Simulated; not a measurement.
# V_O (site 2) in Sc2Si2O7 (C2/m), charge +1

Aim: the structure, spin and electronic states of V_O (site 2) in Sc2Si2O7 (C2/m) with charge +1. The model is a cell of 88 host atoms with 1 O taken out.

Main program and level: unnamed code; plane-wave PAW DFT, PBEsol; relaxation and single points of a defect supercell at fixed charge in a uniform background.

## (1) The starting structure

The cell holds 87 atoms: 16 Sc, 16 Si and 55 O. Its edges and angles: a = 10.679 Å, b = 10.679 Å, c = 9.390 Å, α = 97.6°, β = 97.6°, γ = 105.3°. It derives from Sc2Si2O7 (space group C2/m). Nearest the centre at fractional (0.500, 0.500, 0.250): Si4 at 1.62 Å, Si69 at 1.62 Å, O76 at 2.55 Å, O10 at 2.55 Å, O8 at 2.63 Å, O72 at 2.63 Å, O5 at 2.63 Å, O73 at 2.63 Å. The cell carries charge +1.

Structure file:

```xyz
87
Lattice="6.4794 -8.4892 -0.0015 6.4794 8.4892 -0.0015 -2.0569 0.0000 9.1623" Properties=species:S:1:pos:R:3 pbc="T T T"
Sc    3.2397    1.6168   -0.0007
Sc    3.2397   -1.6168   -0.0007
Si    1.0461    0.0000    1.8655
Si    4.4048    0.0000    2.7142
O     4.1369   -1.3483    3.6095
O     1.3140   -1.3483    0.9702
O     1.3140    1.3483    0.9702
O     4.1369    1.3483    3.6095
O    -0.5142    0.0000    2.2906
O     3.6212    0.0000    1.2753
O     1.8298    0.0000    3.3044
Sc    2.2112    1.6168    4.5804
Sc    2.2112   -1.6168    4.5804
Si    0.0176    0.0000    6.4466
Si    3.3764    0.0000    7.2953
O     3.1085   -1.3483    8.1906
O     0.2855   -1.3483    5.5514
O     0.2855    1.3483    5.5514
O     3.1085    1.3483    8.1906
O    -1.5427    0.0000    6.8717
O     2.5927    0.0000    5.8564
O     0.8013    0.0000    7.8855
Sc    6.4794    5.8614   -0.0015
Sc    6.4794    2.6279   -0.0015
Si    4.2858    4.2446    1.8647
Si    7.6445    4.2446    2.7135
O     7.3766    2.8964    3.6087
O     4.5537    2.8964    0.9695
O     4.5537    5.5929    0.9695
O     7.3766    5.5929    3.6087
O     2.7255    4.2446    2.2898
O     6.8609    4.2446    1.2745
O     5.0695    4.2446    3.3036
Sc    5.4509    5.8614    4.5797
Sc    5.4509    2.6279    4.5797
Si    3.2573    4.2446    6.4459
Si    6.6161    4.2446    7.2946
O     6.3482    2.8964    8.1899
O     3.5252    2.8964    5.5506
O     3.5252    5.5929    5.5506
O     6.3482    5.5929    8.1899
O     1.6970    4.2446    6.8710
O     5.8324    4.2446    5.8557
O     4.0410    4.2446    7.8848
Sc    6.4794   -2.6279   -0.0015
Sc    6.4794   -5.8614   -0.0015
Si    4.2858   -4.2446    1.8647
Si    7.6445   -4.2446    2.7135
O     7.3766   -5.5929    3.6087
O     4.5537   -5.5929    0.9695
O     4.5537   -2.8964    0.9695
O     7.3766   -2.8964    3.6087
O     2.7255   -4.2446    2.2898
O     6.8609   -4.2446    1.2745
O     5.0695   -4.2446    3.3036
Sc    5.4509   -2.6279    4.5797
Sc    5.4509   -5.8614    4.5797
Si    3.2573   -4.2446    6.4459
Si    6.6161   -4.2446    7.2946
O     6.3482   -5.5929    8.1899
O     3.5252   -5.5929    5.5506
O     3.5252   -2.8964    5.5506
O     6.3482   -2.8964    8.1899
O     1.6970   -4.2446    6.8710
O     5.8324   -4.2446    5.8557
O     4.0410   -4.2446    7.8848
Sc    9.7191    1.6168   -0.0022
Sc    9.7191   -1.6168   -0.0022
Si    7.5255    0.0000    1.8640
Si   10.8842    0.0000    2.7127
O    10.6164   -1.3483    3.6080
O     7.7934   -1.3483    0.9687
O     7.7934    1.3483    0.9687
O    10.6164    1.3483    3.6080
O    10.1006    0.0000    1.2738
O     8.3092    0.0000    3.3029
Sc    8.6906    1.6168    4.5789
Sc    8.6906   -1.6168    4.5789
Si    6.4970    0.0000    6.4451
Si    9.8558    0.0000    7.2939
O     9.5879   -1.3483    8.1891
O     6.7649   -1.3483    5.5499
O     6.7649    1.3483    5.5499
O     9.5879    1.3483    8.1891
O     4.9367    0.0000    6.8702
O     9.0721    0.0000    5.8550
O     7.2807    0.0000    7.8841
```

Screening for the image-charge correction: ε∞ = principal values (3.42, 3.63, 3.74), ε0 = principal values (9.15, 10.01, 12.25), computed on the host (DFPT, PBEsol).

The cell's shortest repeat is 9.4 Å.

The total moment is held at 1 μB.

## (2) Relaxation, PBEsol

Random displacements of about 0.08 Å break the site symmetry at the start, so that the relaxation can reach a distorted minimum if there is one. Forces are taken at one point at (¼, ¼, ¼). The cell holds 1 electron fewer than the neutral one, with a uniform background that keeps it neutral on the whole. The electron count is odd, so at least one spin is unpaired; this run locks the moment at 1 μB.

qp1_M1.relax/input.yaml

```yaml
crystal:
  lattice:
    - [3.23970323, -4.24461095, -0.00073811]
    - [3.23970323, 4.24461095, -0.00073811]
    - [-1.02847496, 0.0, 4.58114321]
  atoms:
    - { symbol: Sc, position: [0.30955155, 0.69044845, 0.0] }
    - { symbol: Sc, position: [0.69044845, 0.30955155, 0.0] }
    - { symbol: Si, position: [0.22609823, 0.22609823, 0.40727972] }
    - { symbol: Si, position: [0.77390177, 0.77390177, 0.59272028] }
    - { symbol: O, position: [0.92239683, 0.60475754, 0.78813992] }
    - { symbol: O, position: [0.39524246, 0.07760317, 0.21186008] }
    - { symbol: O, position: [0.07760317, 0.39524246, 0.21186008] }
    - { symbol: O, position: [0.60475754, 0.92239683, 0.78813992] }
    - { symbol: O, position: [0.0, 0.0, 0.5] }
    - { symbol: O, position: [0.60309076, 0.60309076, 0.27857104] }
    - { symbol: O, position: [0.39690924, 0.39690924, 0.72142896] }
  supercell: [2, 2, 2]
  defects: [{ vacancy: 74 }]
total_charge: 1
basis:
  ecutwfc: 420
  xc_grid: 2
hamiltonian:
  xc: pbesol
kpoints:
  mp_grid: { grid: [1, 1, 1], shift: [0.25, 0.25, 0.25] }
magnetization:
  spin_polarized: true
  initial_magnetization: 1
  spin_locking: { lock_magnetization: hard }
scf:
  occupations: { method: fixed }
  max_iter: 80
output:
  forces: true
  charged_corrections:
    epsilon: [[3.73, 0.0, 0.05], [0.0, 3.63, 0.0], [0.05, 0.0, 3.43]]
    static_epsilon: [[12.14, 0.0, -0.56], [0.0, 10.01, 0.0], [-0.56, 0.0, 9.26]]
relax:
  f_tol: 0.02
  max_steps: 80
  random_displacement: { amplitude: 0.08, seed: 5302 }
checkpoint:
  write: "../qp1_M1.relax.run"
  compress: false
  write_wavefunctions: true
  write_every: 100000
```

Started as:

```console
$ dft run input.yaml --threads 4 --pin off --max-ram 6594MiB --backend cpu --events-out ev --progress --plain --runs-dir out
```

Numbers of over 12 decimals in the logs are rounded to 6 here.

What it wrote:

```text
[... repeated set-up lines and file paths are left out, and long positions are rounded to six places ...]
Engine: dft, aarch64-unknown-linux-gnu
Pseudopotentials: kind: paw
Pseudopotential: Sc, paw, valence charge 11, recommended cutoff 420 eV (normal), Sc.paw
Pseudopotential: Si, paw, valence charge 4, recommended cutoff 420 eV (normal), Si.paw
Pseudopotential: O, paw, valence charge 6, recommended cutoff 420 eV (normal), O.paw
Functional definition: PBEsol
  exchange = pbesol_x
  correlation = pbesol_c
Crystal: 87 atoms, lattice volume = 1007.894 Å³
Basis set: ecut = 420 eV, 19713 PW (Γ), exchange–correlation on 144×144×128 points (8 copies of the dense FFT grid, shifted against one another)
Bands: 372, of which v1, the nominal top of the filled ones, is band 285 counted from 1 (284 counted from 0)
Symmetry: 1 space group operations
k-points: 1
Non-local potential: Sc, projectors of the file, l = 0: 3, l = 1: 2, l = 2: 3, l = 3: 1
Non-local potential: Si, projectors of the file, l = 0: 2, l = 1: 2, l = 2: 2
Non-local potential: O, projectors of the file, l = 0: 2, l = 1: 2, l = 2: 1
PAW form: soft (Blöchl's): semilocal exchange-correlation on the pseudo side does not see the compensation charge
PAW frozen core: Sc, regenerated for the run's functional, and the local potential with it (the file was generated under x = pbe(κ = 0.804, μ = 0.219515), c = pbe(β = 0.066725))
PAW frozen core: Si, regenerated for the run's functional, and the local potential with it (the file was generated under x = pbe(κ = 0.804, μ = 0.219515), c = pbe(β = 0.066725))
PAW frozen core: O, regenerated for the run's functional, and the local potential with it (the file was generated under x = pbe(κ = 0.804, μ = 0.219515), c = pbe(β = 0.066725))
PAW one-centre angular grid: Sc, 590 points (default); XC on 64 Gauss nodes
PAW one-centre angular grid: Si, 110 points (default); XC on 64 Gauss nodes
PAW one-centre angular grid: O, 110 points (default); XC on 64 Gauss nodes
Initial density: superposition of atomic densities (chi_scale 0.1, normalization cell, long waves kept (reshape's long-wave potential 0.22 eV rms))
Starting moments: Σ|m| = 1 μB on 87 of 87 sites
Initial wavefunctions: pseudopotential atomic-orbital guess
Functional: x = pbesol(κ = 0.804, μ = 0.123457), c = pbesol(β = 0.046)
SCF iter   1: F=—  HF=-74745.272503 eV  |F-HF|=—  |Δ(HF+E_count)|=         —  Δρ=4.37e-2 (↑4.25e-2 ↓4.37e-2)  dr2=1.08e2  dr2_m=9.75e-2  M=1.000 μB ∫|m|=1.047 μB  β_m=0.30  ethr=3.10e-3  ⟨swp⟩=4.0  Hψ=2248  notcnv=0  defer=162
preconditioner: auto → Resta (q_TF=auto, 2.480 Å⁻¹)  ε∞=5.8  [insulator: Δε(μ)=1.422 eV  Ē_g=11.242 eV  n_scr=258 (ndim 8)  ℏωp=24.6 eV  f_vac=0.000  ε∞_Penn≈5.8]
spin=Collinear: Resta preconditioning applied to the charge; magnetization (m = ρ↑ − ρ↓) channel mixes plain (no charge-response kernel on spin).
SCF iter   2: F=—  HF=-74725.721755 eV  |F-HF|=—  |Δ(HF+E_count)|=    1.96e1  Δρ=2.79e-2 (↑2.72e-2 ↓2.79e-2)  dr2=4.76e1  dr2_m=5.41e-2  M=1.000 μB ∫|m|=1.043 μB  β_m=0.55  ethr=3.10e-3  ⟨swp⟩=3.0  Hψ=1204  notcnv=0  defer=164
SCF iter   3: F=—  HF=-74712.774529 eV  |F-HF|=—  |Δ(HF+E_count)|=    1.29e1  Δρ=7.82e-3 (↑7.82e-3 ↓7.79e-3)  dr2=3.01e0  dr2_m=3.69e-3  M=1.000 μB ∫|m|=1.067 μB  β_m=0.64  ethr=3.10e-3  ⟨swp⟩=4.5  Hψ=1616  notcnv=0  defer=169
SCF iter   4: F=—  HF=-74712.443694 eV  |F-HF|=—  |Δ(HF+E_count)|=   3.31e-1  Δρ=3.26e-3 (↑3.12e-3 ↓3.26e-3)  dr2=4.28e-1  dr2_m=1.19e-3  M=1.000 μB ∫|m|=1.065 μB  β_m=0.72  ethr=5.29e-4  ⟨swp⟩=3.5  Hψ=1277  notcnv=0  defer=169
SCF iter   5: F=—  HF=-74712.463297 eV  |F-HF|=—  |Δ(HF+E_count)|=   1.96e-2  Δρ=1.08e-3 (↑1.07e-3 ↓1.08e-3)  dr2=7.30e-2  dr2_m=5.13e-5  M=1.000 μB ∫|m|=1.070 μB  β_m=0.82  ethr=7.52e-5  ⟨swp⟩=2.5  Hψ=952  notcnv=0  defer=171
SCF iter   6: F=—  HF=-74712.483749 eV  |F-HF|=—  |Δ(HF+E_count)|=   2.05e-2  Δρ=8.18e-4 (↑8.03e-4 ↓8.18e-4)  dr2=2.12e-2  dr2_m=7.92e-6  M=1.000 μB ∫|m|=1.072 μB  β_m=0.73  ethr=1.28e-5  ⟨swp⟩=3.0  Hψ=1028  notcnv=0  defer=171
SCF iter   7: F=—  HF=-74712.483535 eV  |F-HF|=—  |Δ(HF+E_count)|=   2.14e-4  Δρ=1.84e-4 (↑1.82e-4 ↓1.84e-4)  dr2=1.10e-3  dr2_m=5.48e-6  M=1.000 μB ∫|m|=1.073 μB  β_m=0.84  ethr=3.72e-6  ⟨swp⟩=2.0  Hψ=1025  notcnv=0  defer=171
SCF iter   8: F=—  HF=-74712.486217 eV  |F-HF|=—  |Δ(HF+E_count)|=   2.68e-3  Δρ=1.15e-4 (↑1.04e-4 ↓1.15e-4)  dr2=3.81e-4  dr2_m=1.15e-6  M=1.000 μB ∫|m|=1.072 μB  β_m=0.73  ethr=1.94e-7  ⟨swp⟩=2.0  Hψ=1182  notcnv=0  defer=171
SCF iter   9: F=—  HF=-74712.486199 eV  |F-HF|=—  |Δ(HF+E_count)|=   1.73e-5  Δρ=3.11e-5 (↑2.77e-5 ↓3.11e-5)  dr2=3.19e-5  dr2_m=2.28e-7  M=1.000 μB ∫|m|=1.072 μB  β_m=0.79  ethr=6.69e-8  ⟨swp⟩=2.0  Hψ=1021  notcnv=0  defer=171
SCF iter  10: F=-74712.486219 eV  HF=-74712.486219 eV  |F-HF|=5.15e-7  |Δ(HF+E_count)|=   1.92e-5  Δρ=1.23e-5 (↑1.16e-5 ↓1.23e-5)  dr2=5.00e-6  dr2_m=2.47e-8  M=1.000 μB ∫|m|=1.072 μB  ethr=1.76e-9  ⟨swp⟩=4.0  Hψ=1770  notcnv=0
SCF 1 converged in 10 iterations: F = -74712.486219 eV  dr2 = 5.00e-6
  greatest PAW one-centre occupation: 0.998 electrons in one spin orbital (limit 2), on the Sc atom at site 23 (counted from 0), in its partial waves of l = 0
relax step   1: F+E_penalty+E_count = -74712.48621920 eV  Δ(F+E_penalty+E_count) = +0.000e0 eV  max|allowed force component| = 7.508e0 eV/Å  Δτ_max = 0.0000 Å  (10 SCF iters, dr2 threshold 1.00e-5 eV, accepted)
[... the SCF cycles and remarks between the steps are left out from here to the last step ...]
relax step   2: F+E_penalty+E_count = -74717.03815716 eV  Δ(F+E_penalty+E_count) = -4.552e0 eV  max|allowed force component| = 3.610e0 eV/Å  Δτ_max = 0.1949 Å  (7 SCF iters, dr2 threshold 1.00e-4 eV, accepted)
relax step   3: F+E_penalty+E_count = -74719.02123756 eV  Δ(F+E_penalty+E_count) = -1.983e0 eV  max|allowed force component| = 1.022e0 eV/Å  Δτ_max = 0.1934 Å  (7 SCF iters, dr2 threshold 1.00e-4 eV, accepted)
relax step   4: F+E_penalty+E_count = -74719.20952548 eV  Δ(F+E_penalty+E_count) = -1.883e-1 eV  max|allowed force component| = 3.543e-1 eV/Å  Δτ_max = 0.1416 Å  (6 SCF iters, dr2 threshold 8.37e-5 eV, accepted)
relax step   5: F+E_penalty+E_count = -74719.22731320 eV  Δ(F+E_penalty+E_count) = -1.779e-2 eV  max|allowed force component| = 1.083e-1 eV/Å  Δτ_max = 0.0192 Å  (5 SCF iters, dr2 threshold 1.01e-5 eV, accepted)
relax step   6: F+E_penalty+E_count = -74719.22993030 eV  Δ(F+E_penalty+E_count) = -2.617e-3 eV  max|allowed force component| = 5.618e-2 eV/Å  Δτ_max = 0.0141 Å  (5 SCF iters, dr2 threshold 1.10e-6 eV, accepted)
SCF iter   1: F=—  HF=-74719.229916 eV  |F-HF|=—  |Δ(HF+E_count)|=         —  Δρ=3.63e-4 (↑3.11e-4 ↓3.63e-4)  dr2=2.58e-3  dr2_m=1.65e-4  M=1.000 μB ∫|m|=1.044 μB  β_m=0.30  ethr=4.77e-6  ⟨swp⟩=5.5  Hψ=1514  notcnv=0  defer=171
SCF iter   2: F=—  HF=-74719.229759 eV  |F-HF|=—  |Δ(HF+E_count)|=   1.57e-4  Δρ=2.50e-4 (↑2.16e-4 ↓2.50e-4)  dr2=1.09e-3  dr2_m=8.72e-5  M=1.000 μB ∫|m|=1.044 μB  β_m=0.56  ethr=4.54e-7  ⟨swp⟩=2.0  Hψ=1078  notcnv=0  defer=169
SCF iter   3: F=—  HF=-74719.229821 eV  |F-HF|=—  |Δ(HF+E_count)|=   6.20e-5  Δρ=7.02e-5 (↑6.19e-5 ↓7.02e-5)  dr2=1.13e-4  dr2_m=5.55e-6  M=1.000 μB ∫|m|=1.044 μB  β_m=0.58  ethr=1.92e-7  ⟨swp⟩=2.0  Hψ=1007  notcnv=0  defer=165
SCF iter   4: F=—  HF=-74719.229820 eV  |F-HF|=—  |Δ(HF+E_count)|=   9.54e-7  Δρ=1.49e-5 (↑1.38e-5 ↓1.49e-5)  dr2=9.02e-6  dr2_m=1.67e-7  M=1.000 μB ∫|m|=1.043 μB  β_m=0.78  ethr=1.98e-8  ⟨swp⟩=2.0  Hψ=998  notcnv=0  defer=165
SCF iter   5: F=—  HF=-74719.231541 eV  |F-HF|=—  |Δ(HF+E_count)|=   1.72e-3  Δρ=4.66e-6 (↑4.66e-6 ↓4.49e-6)  dr2=8.44e-7  dr2_m=6.23e-9  M=1.000 μB ∫|m|=1.043 μB  β_m=0.78  ethr=1.58e-9  ⟨swp⟩=2.5  Hψ=996  notcnv=0  defer=165
SCF iter   6: F=—  HF=-74719.231541 eV  |F-HF|=—  |Δ(HF+E_count)|=   1.74e-7  Δρ=2.50e-6 (↑2.43e-6 ↓2.50e-6)  dr2=1.97e-7  dr2_m=8.75e-10  M=1.000 μB ∫|m|=1.043 μB  β_m=0.72  ethr=1.48e-10  ⟨swp⟩=2.5  Hψ=1117  notcnv=0  defer=165
SCF iter   7: F=-74719.231541 eV  HF=-74719.231541 eV  |F-HF|=1.11e-8  |Δ(HF+E_count)|=   7.09e-9  Δρ=6.99e-7 (↑6.99e-7 ↓6.99e-7)  dr2=1.96e-8  dr2_m=2.23e-10  M=1.000 μB ∫|m|=1.043 μB  ethr=1.76e-11  ⟨swp⟩=4.0  Hψ=1764  notcnv=0
SCF 7 converged in 7 iterations: F = -74719.231541 eV  dr2 = 1.96e-8
relax step   7: F+E_penalty+E_count = -74719.23154080 eV  Δ(F+E_penalty+E_count) = -1.610e-3 eV  max|allowed force component| = 1.351e-2 eV/Å  Δτ_max = 0.0207 Å  (7 SCF iters, accepted)
NSCF: frozen V_eff on 1 k-points
the band table was solved once a step of the walk had ended and its energy, with any forces and stress, was formed, with the checks that follow a solve (3113 applications of the Hamiltonian). They found nothing against the state; [...]
SCF converged after 7 iterations
Stability checked in part: among states of this total moment the steps that led to this state did not find it unstable. No probe was made; neither looks for a lower state of another moment (fixed_total_moment; see scf.lower_state_search)
Magnetization: 1.0000 μB (285.0000 up, 284.0000 down)
Absolute magnetization: 1.0472 μB (∫|ρ↑−ρ↓|, with the PAW one-centre terms)
Spin contamination: 0.0019 ħ² per cell (⟨S²⟩ above its minimum at these occupations)
Per-site moments (μB) at R_I (Å): [(0.00214221, 0.848782), (0.00213955, 0.848775), (-3.872327673721494e-5, 0.669275), [... 84 left out ...]
Free energy (F): -74719.231541 eV
Harris-Foulkes:  -74719.231541 eV  (|F-HF|=1.11e-8)
Internal energy: -74719.231541 eV  (E = F + TS)
E sigma→0 (E₀):  -74719.231541 eV
Fermi energy:    7.500491 (↑ 7.500491, ↓ 6.022892) eV
--- Per-component energies (eV) ---
  E_band       = -3313.625684
  E_kinetic    = 14640.449069
  E_local      = -36187.591627  (includes V_loc(G=0)·N_el)
  E_nonlocal   = 4303.348120
  E_hartree    = 12900.072089
  E_xc         = -6588.985455
  E_vxc        = -8019.927316  (∫ρ·V_xc dr)
  E_paw        = -31278.083130  (= ΣΔE_a)
  E_vpaw       = -3850.189569  (= ΣTr[D̂ρ^β])
  E_aug_tail   = 0.138899  (compensation charges beyond the density's cutoff)
  E_ewald      = -32513.089712
  E_core_change = 4.510206  (= ΣΔE_core)
  E_smearing   = -0.000000  (= −TS)
  E_closure    = 0.000000  (closes the sum)
  E_deformation_potential = 15.982812  (in the stress; not in F)
  Σ components = -74719.231541   (vs F -74719.231541, Δ=0.00e0)
--- Forces (eV/Å), atoms counted from 1 ---
  atom   1  Sc    -0.00035508    -0.00899179    -0.00016241
  atom   2  Sc     0.00299462     0.00556513     0.00191920
  [... 1 atom left out ...]
  atom   4  Si    -0.00411387    -0.00047835     0.00542818
  atom   5  O     -0.00716917    -0.00874464    -0.00268952
  [... 2 atoms left out ...]
  atom   8  O     -0.00636476     0.01004550    -0.00030051
  [... 1 atom left out ...]
  atom  10  O      0.00123645    -0.00205914    -0.00633105
  [... 16 atoms left out ...]
  atom  27  O     -0.00049669     0.00267127     0.00139536
  atom  28  O      0.00237823     0.00417771    -0.00198147
  [... 40 atoms left out ...]
  atom  69  Si     0.00555719     0.00020025     0.00380290
  [... 2 atoms left out ...]
  atom  72  O      0.00871473    -0.00263573    -0.00283740
  atom  73  O      0.00746578     0.00378477    -0.00483876
  [... 2 atoms left out ...]
  atom  76  O     -0.00231600    -0.00016882     0.00840489
  [... 11 atoms left out ...]
  max |Σ_I F_I| component: 1.37e-5 eV/Å
--- Charged-cell corrections in eV (Makov–Payne, q = +1.000 e, ε = [[12.140, 0.000, -0.560], [0.000, 10.010, 0.000], [-0.560, 0.000, 9.260]]) ---
  F (periodic)     = -74719.231541  (uncorrected; the corrections below are reported, never added to it)
  E_corr1          = +0.197349  (monopole, q²α_M/2ε̄L, of the cell on which ε is isotropic)
  F Makov-Payne    = -74719.034192  (F + E_corr1; no measured alignment; for a localised charge, not one spread in a band: unchecked)
  no potential alignment in this run, which stands beside a crystal: run the host's input off dft write-host-input, and read the two finished runs by dft place-levels (neither reads a slab, a wire or a sheet, whose cell leaves a vacuum)
--- Band table (eV) ---
  k-point 0 ↑: bands = ["-41.1652", "-41.1651", "-41.1507", "-41.1505", [... 364 left out ...] "13.7399", "13.9221", "14.2323", "14.2778"]
  k-point 0 ↓: bands = ["-41.1620", "-41.1619", "-41.1475", "-41.1473", [... 364 left out ...] "13.7447", "14.0400", "14.5372", "14.5393"]
--- Relaxed structure (7 steps of the walk, 7 accepted, 0 SCFs on fresh bases) ---
  F+E_penalty+E_count = -74719.23154080 eV   max|allowed force component| = 1.351e-2 eV/Å
  atoms:
    - { symbol: Sc, position: [0.154746, 0.347264, -0.003000] }
    - { symbol: Sc, position: [0.347041, 0.154958, -0.003012] }
    [... 1 atom left out ...]
    - { symbol: Si, position: [0.389713, 0.389901, 0.296679] }
    - { symbol: O, position: [0.471266, 0.312060, 0.390675] }
    [... 2 atoms left out ...]
    - { symbol: O, position: [0.311867, 0.471449, 0.390662] }
    [... 1 atom left out ...]
    - { symbol: O, position: [0.317593, 0.317816, 0.133448] }
    [... 16 atoms left out ...]
    - { symbol: O, position: [0.459922, 0.803894, 0.395067] }
    - { symbol: O, position: [0.195675, 0.539630, 0.104306] }
    [... 40 atoms left out ...]
    - { symbol: Si, position: [0.609540, 0.609716, 0.202652] }
    [... 2 atoms left out ...]
    - { symbol: O, position: [0.687549, 0.528265, 0.108767] }
    - { symbol: O, position: [0.528091, 0.687741, 0.108789] }
    [... 2 atoms left out ...]
    - { symbol: O, position: [0.681787, 0.681984, 0.365816] }
    [... 11 atoms left out ...]
```

Elapsed: 4.2 min, on 4 threads of Arm Neoverse V2, shared host; peak memory 4 GiB; 16 min of CPU time.

Step by step:

```csv
step,energy less that of the first step (eV),largest force component (eV/Å)
1,0.0000,7.5075
2,-4.5519,3.6098
3,-6.5350,1.0221
4,-6.7233,0.3543
5,-6.7411,0.1083
6,-6.7437,0.0562
7,-6.7453,0.0135
```

The atoms that moved most (Å, from the sites as typed, ahead of the random displacement, the mean shift of all atoms taken out):

```csv
atom,dx,dy,dz,length
O10,0.223,0.000,-0.050,0.229
O76,-0.223,0.000,0.050,0.229
O72,-0.137,-0.006,0.029,0.140
O73,-0.137,0.005,0.029,0.140
O5,0.137,-0.005,-0.028,0.140
O8,0.137,0.005,-0.028,0.140
O11,0.089,0.000,-0.038,0.096
O75,-0.087,0.000,0.037,0.095
```

The largest force component ends at 0.0135 eV/Å, within the tolerance of 0.02 eV/Å. The energy fell by 6.75 eV, counted from the randomly displaced start.

Neighbours of the ideal centre at the end:

```csv
atom,distance (Å)
Si69,1.579
Si4,1.583
O76,2.369
O10,2.376
O5,2.521
O72,2.521
O73,2.523
O8,2.523
```

(Continued in part 2 of 2.)

[Logs are printed without paths, hosts, clocks, repeated set-up lines and the standing remarks that a program may print on its own settings, such as how far it seeks lower states.]

[Hosts, paths, dates, database ids (printed as entryN), source tags and the programs' standing remarks are cut or masked in the printed files.]

[A defect's name tells the site on which it was built; relaxed atoms can leave that site.]

[For some hosts the program warned that the k-mesh of the response run may be too coarse for force constants and the static dielectric constant; such warnings are not shown here.]
